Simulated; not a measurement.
## GdAg2: which magnetic order is lowest: cost of one run

PBEsol; plane-wave spin-polarised DFT, collinear, default PAW files, self-consistent single point. The cell holds 6 atoms.

This order needs a doubled cell of 6 atoms.

The input, input.yaml:

```yaml
crystal:
  lattice:
    - [-3.743, 3.743, 9.352]
    - [0.0, 0.0, 9.352]
    - [0.0, 3.743, 0.0]
  atoms:
    - { symbol: Gd, position: [0.0, 0.0, 0.0], spin: 7.0 }
    - { symbol: Gd, position: [0.5, 0.0, 0.0], spin: -7.0 }
    - { symbol: Ag, position: [0.0, 0.327, 0.0] }
    - { symbol: Ag, position: [0.5, 0.327, 0.0] }
    - { symbol: Ag, position: [0.0, 0.673, 0.0] }
    - { symbol: Ag, position: [0.5, 0.673, 0.0] }
magnetization:
  spin_polarized: true
kpoints:
  mp_grid: { grid: [7, 14, 14] }
hamiltonian:
  xc: pbesol
scf:
  occupations: { method: fermi_dirac, width: 0.1 }
  lower_state_search: "off"
checkpoint:
  write: ground.run
  compress: false
  write_wavefunctions: false
  write_every: 100000
```

Command:

```
$ dft run input.yaml --threads 2 --pin off --max-ram 5120MiB --backend cpu --events-out ev --progress --plain --runs-dir out
```

The cutoff in use is 420 eV. For reference, a run of the same kind (3 atoms, 244 k-points, 38 bands, 1,275 plane waves and two spins; 16 SCF cycles) took 36 s and 0.91 GiB on the same hardware.

What time and memory should one allow on 2 threads of Arm Neoverse V2, shared host?

A cutoff of 420 eV is a sphere of radius 10.5 Å⁻¹, so a cell of 131 Å³ holds about V·G³/6π² = 2,561 plane waves. Symmetry cuts the 7×14×14 mesh from 1372 to 144 points. The run has 144 k-points, 76 bands, 2,535 plane waves and two spins. Taking the work of a cycle as k-points × spins × bands × plane waves, that is 2.3 times the reference, or 85 s at the reference's 16 cycles. The run needed 17 SCF cycles, which makes it about 90 s. One copy of the wavefunctions takes 0.83 GiB at 16 bytes a coefficient, against 0.35 GiB in the reference; grids, projectors and work arrays come on top. Measured: about 57 s, with a peak of 1.6 GiB. The run was quicker than this simple count says.

[Logs and program files are shortened in this print: banners, set-up blocks, solver, clock and traceback lines can be left out without a mark of their own.]

[Logs are printed without paths, hosts, clocks, repeated set-up lines and the standing remarks that a program may print on its own settings, such as how far it seeks lower states.]

[Hosts, paths, dates, database ids (printed as entryN), source tags and the programs' standing remarks are cut or masked in the printed files.]

[Where a cell is said to come from a database of computed structures, the database is the Materials Project.]
